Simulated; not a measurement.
## SiC (Moissanite, P6_3mc): mode 9 A1 against volume, fitted and tested on a withheld row

System: SiC (Moissanite, P6_3mc), 2 C and 2 Si in the cell. From the study “SiC (Moissanite, P6_3mc): zone-centre modes under pressure”.

Method: DFT LDA, scalar-relativistic, plane waves, PAW; PAW set soft_1. Settings shared by all rows: cutoff 420 eV. These are harmonic frequencies at zero temperature: anharmonic shifts, linewidths and thermal expansion are left out. The PAW files were made for PBE; the program adapts parts of them to the functional of the run, but their partial waves stay those of PBE, an approximation that was not tested in this session. Only the zone centre was solved, so an instability at another wavevector cannot show here.

Without the LO-TO term; each mode is tracked from rest by its pattern, and modes that stay within 0.3 cm⁻¹ of each other stand once; shape and atoms are relaxed in each cell where symmetry leaves them free.

The table, with one value held back:

```
volume (Å³/atom)  mode 9 A1 (cm⁻¹)
          9.1305             870.0
          9.3334             848.6
          9.5363             828.1
          9.7392                 ?
          9.9421             789.5
          10.044             780.3
          10.145             771.3
          10.348             753.8
          10.551             736.9
          10.754             720.7
```

**Question.** What mode 9 A1 should the row at volume = 9.7392 Å³/atom hold? Fit a suitable law to the other rows.

**Law.** A mode obeys ln ω = const − γ ln V where its Grüneisen parameter γ is constant; over this range γ drifts, so a cubic in u = ln(V/10.044) is fitted. In symbols, ln ω = c0 + c1 u + c2 u² + c3 u³, with mode 9 A1 in cm⁻¹.

**Fit.** Least squares on 9 rows gives c0 = 6.65965, c1 = -1.1534, c2 = -0.13785 and c3 = -0.13477.

```
volume (Å³/atom)    ln ω  computed     fit  computed − fit
          9.1305  6.7685     870.0  870.00            0.00
          9.3334  6.7436     848.6  848.60            0.00
          9.5363  6.7191     828.1  828.09            0.01
          9.9421  6.6714     789.5  789.50            0.00
          10.044  6.6597     780.3  780.28            0.02
          10.145  6.6481     771.3  771.31           -0.01
          10.348  6.6251     753.8  753.80            0.00
          10.551  6.6025     736.9  736.94           -0.04
          10.754  6.5802     720.7  720.67            0.03
```

At u = 0 the slope gives γ = −c1 = 1.15, and γ changes by −2 c2 = 0.276 per unit of ln V.

**Prediction.** At volume = 9.7392 Å³/atom, the fit gives ln ω = 6.6951, so the law predicts 808.41 cm⁻¹. The computed value is 808.4 cm⁻¹, within one unit of its last digit of the prediction. The row lies between fitted rows, so this is an interpolation.

Wall times in the study that this comes from, which may hold more runs than are used here (LDA, SiC, 4 atoms, cutoff 420 eV), all on 4 threads of Intel Xeon 6975P-C (Granite Rapids), shared host:

| run | k-mesh | runs | wall time |
| --- | --- | --- | --- |
| cell relaxation | 9×9×4 | 1 | 1.9 s |
| cell relaxation | 12×12×6 | 11 | 1.7 to 3.2 s each |
| DFPT phonons and Raman tensors | 12×12×6 | 1 | 60 s |
| DFPT phonons | 12×12×6 | 9 | 14 to 17 s each |

[Logs are printed without paths, hosts, clocks, repeated set-up lines and the standing remarks that a program may print on its own settings, such as how far it seeks lower states.]

[Hosts, paths, dates, database ids (printed as entryN), source tags and the programs' standing remarks are cut or masked in the printed files.]
